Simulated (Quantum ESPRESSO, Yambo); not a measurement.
# A GW run on Cu2O (Cuprite) in Yambo, with inputs changed

What do changed inputs do to GW on Cu2O (Cuprite)?

Main program and level: Yambo 5.3.0; LDA and many-body steps on it, plane waves.

Report form: the programs' logs are mostly left out.

The database entry behind the starting cell differs from later determinations by our own check (0.1 to 0.3 % short, probably kX units), so it need not match the best structure at ambient conditions.

In doubt: a PseudoDojo file used here is known to give poor structures and forces, which bears on pressures, cells, forces and phonons.

## 1. The structure

It takes space group Pn-3m (No. 224, cubic). Conventional cell: a = 4.260 Å, b = 4.260 Å, c = 4.260 Å, α = 90.00°, β = 90.00°, γ = 90.00°. Nearest to Cu lie 2 O at 1.84 Å. Nearest to O lie 4 Cu at 1.84 Å. Farther neighbours and most contacts between anions are not listed.

As a file:

```cif
data_structure
_symmetry_space_group_name_H-M 'P 1'
_symmetry_Int_Tables_number 1
_cell_length_a 4.2600
_cell_length_b 4.2600
_cell_length_c 4.2600
_cell_angle_alpha 90.000
_cell_angle_beta 90.000
_cell_angle_gamma 90.000
_cell_volume 77.31
loop_
_atom_site_label
_atom_site_type_symbol
_atom_site_fract_x
_atom_site_fract_y
_atom_site_fract_z
_atom_site_occupancy
Cu1 Cu 0.25000 0.25000 0.25000 1
Cu2 Cu 0.25000 0.75000 0.75000 1
Cu3 Cu 0.75000 0.75000 0.25000 1
Cu4 Cu 0.75000 0.25000 0.75000 1
O5 O 0.00000 0.00000 0.00000 1
O6 O 0.50000 0.50000 0.50000 1
```

The cell and positions come from the Crystallography Open Database and are kept as given unless a step says otherwise.

## 2. Base

This step: Yambo 5.3.0; G0W0 on LDA, plane waves, norm-conserving pseudopotentials.

Now the one-shot GW correction: screening in the RPA, then the self-energy of the levels asked for.

File gw2.in:

```
HF_and_locXC
gw0
dyson
ppa
em1d
rim_cut
RandQpts= 1000000
RandGvec= 1 RL
EXXRLvcs= 76 Ry
VXCRLvcs= 304 Ry
Chimod= "HARTREE"
% BndsRnXp
 1 | 175 |
%
NGsBlkXp= 10 Ry
% LongDrXp
 1 | 1 | 1 |
%
% GbndRnge
 1 | 175 |
%
DysSolver= "n"
ExtendOut
PPAPntXp= 27.21138 eV
% QPkrange
 1 | 1 | 43 | 46 |
%
```

Started as:

```bash
$ OMP_NUM_THREADS=1 mpirun -n 8 yambo -F gw2.in -J gw2 -C gw2 > gw2.log
```

It took 3.7 min on 8 MPI ranks of Arm Neoverse V1, shared host; peak memory 5.4 GiB; 30 min of CPU time.

This step gave:

```
G0W0 gap on the points computed              : 1.359 eV
starting gap on the mesh                     : 0.5079 eV
k of the valence top                         : 0, 0, 0
k of the conduction bottom                   : 0, 0, 0
least direct G0W0 gap on the computed points : 1.359 eV
Z at the valence top                         : 0.7342
Z at the conduction bottom                   : 0.7426
```

The gap on the mesh goes from 0.51 eV to 1.36 eV, a correction of +0.85 eV.

## 3. Scissors in G

gw7.in, as its differences from gw2.in of step 2:

```diff
@@ -27 +27,4 @@
 %
+% GfnQP_E
+ 0.5 | 1.0 | 1.0 |
+%
```

Started as:

```bash
$ OMP_NUM_THREADS=1 mpirun -n 8 yambo -F gw7.in -J gw7,gw2_W -C gw7 > gw7.log
```

The job ended after 28 s (8 MPI ranks; peak memory 5.3 GiB; 3.7 min of CPU time).

This step gave:

```yaml
g0w0_gap_on_the_points_computed: 1.422 eV
starting_gap_on_the_mesh: 0.5079 eV
k_of_the_valence_top: 0, 0, 0
k_of_the_conduction_bottom: 0, 0, 0
least_direct_g0w0_gap_on_the_computed_points: 1.422 eV
z_at_the_valence_top: 0.7352
z_at_the_conduction_bottom: 0.7475
```

The program's own table gives 1.548 eV, which is too large where the input levels are shifted: this version takes Σc at the unshifted level E₀, yet steps from the shifted one. The value above is the Newton step from E₀, E₀ + Z(Σc + Σx − Vxc), rebuilt from the printed columns.

## 4. Only filled bands in the screening

File gw8.in:

```
HF_and_locXC
gw0
dyson
ppa
em1d
rim_cut
RandQpts= 1000000
RandGvec= 1 RL
EXXRLvcs= 76 Ry
VXCRLvcs= 304 Ry
Chimod= "HARTREE"
% BndsRnXp
 1 | 44 |
%
NGsBlkXp= 10 Ry
% LongDrXp
 1 | 1 | 1 |
%
% GbndRnge
 1 | 175 |
%
DysSolver= "n"
ExtendOut
PPAPntXp= 27.21138 eV
% QPkrange
 1 | 1 | 43 | 46 |
%
```

Started as:

```bash
$ OMP_NUM_THREADS=1 mpirun -n 8 yambo -F gw8.in -J gw8 -C gw8 > gw8.log
```

Run time: 27 s. Hardware: 8 MPI ranks; peak memory 5.4 GiB; 3.4 min of CPU time.

The run ended normally, though the input holds a fault or crude settings.

The fault put into this input: only filled bands in the screening.

## 5. The runs together

Times are wall times on 8 MPI ranks of Arm Neoverse V1, shared host, good to a factor of about two.

| run | mesh | bands | screening cutoff (eV) | DFT gap (eV) | gap on the mesh (eV) | direct (eV) | time |
| --- | --- | --- | --- | --- | --- | --- | --- |
| base | 4×4×4 | 175 | 136.1 | 0.508 | 1.359 | 1.359 | 3.7 min |
| scissors in G | 4×4×4 | 175 | 136.1 | 0.508 | 1.422 | 1.422 | 28 s |

## 6. Outcome

```json
{
  "base": "1.359 eV",
  "scissors in G": "1.422 eV",
  "known limits": "not at the basis limit; d shell near the gap, gap tends to lie low; coarse k mesh"
}
```

Scissors in G: +0.063 eV against base (keys changed: GfnQP_E). Bands and cutoff are finite, so the gap is not at the basis limit. The miss can reach some tenths of an eV and take either sign; the mesh is an error of its own. In the G0W0 runs levels were corrected at 1 k point alone, so a gap called «on the mesh» is the least over those, and an edge elsewhere would be missed. The 4×4×4 mesh is coarse for this cell, which bears on the long-range parts of exchange and screening. A d shell, filled or nearly so, lies near the gap. One-shot GW converges very slowly in bands there, not always from below, and on a semilocal start the gap tends to come out low; starts rich in exact exchange can overshoot instead.

[Paths, hosts, dates, memory and timing lines, banners, echoed tables and standing remarks are left out of the program output.]

[Logs are printed without paths, hosts, clocks, repeated set-up lines and the standing remarks that a program may print on its own settings, such as how far it seeks lower states.]

[Runs of the session that timed out or met a known fault of the program may be left out.]

[Hosts, paths, dates, database ids (printed as entryN), source tags and the programs' standing remarks are cut or masked in the printed files.]

[This study's Quantum ESPRESSO runs used version 7.5.]
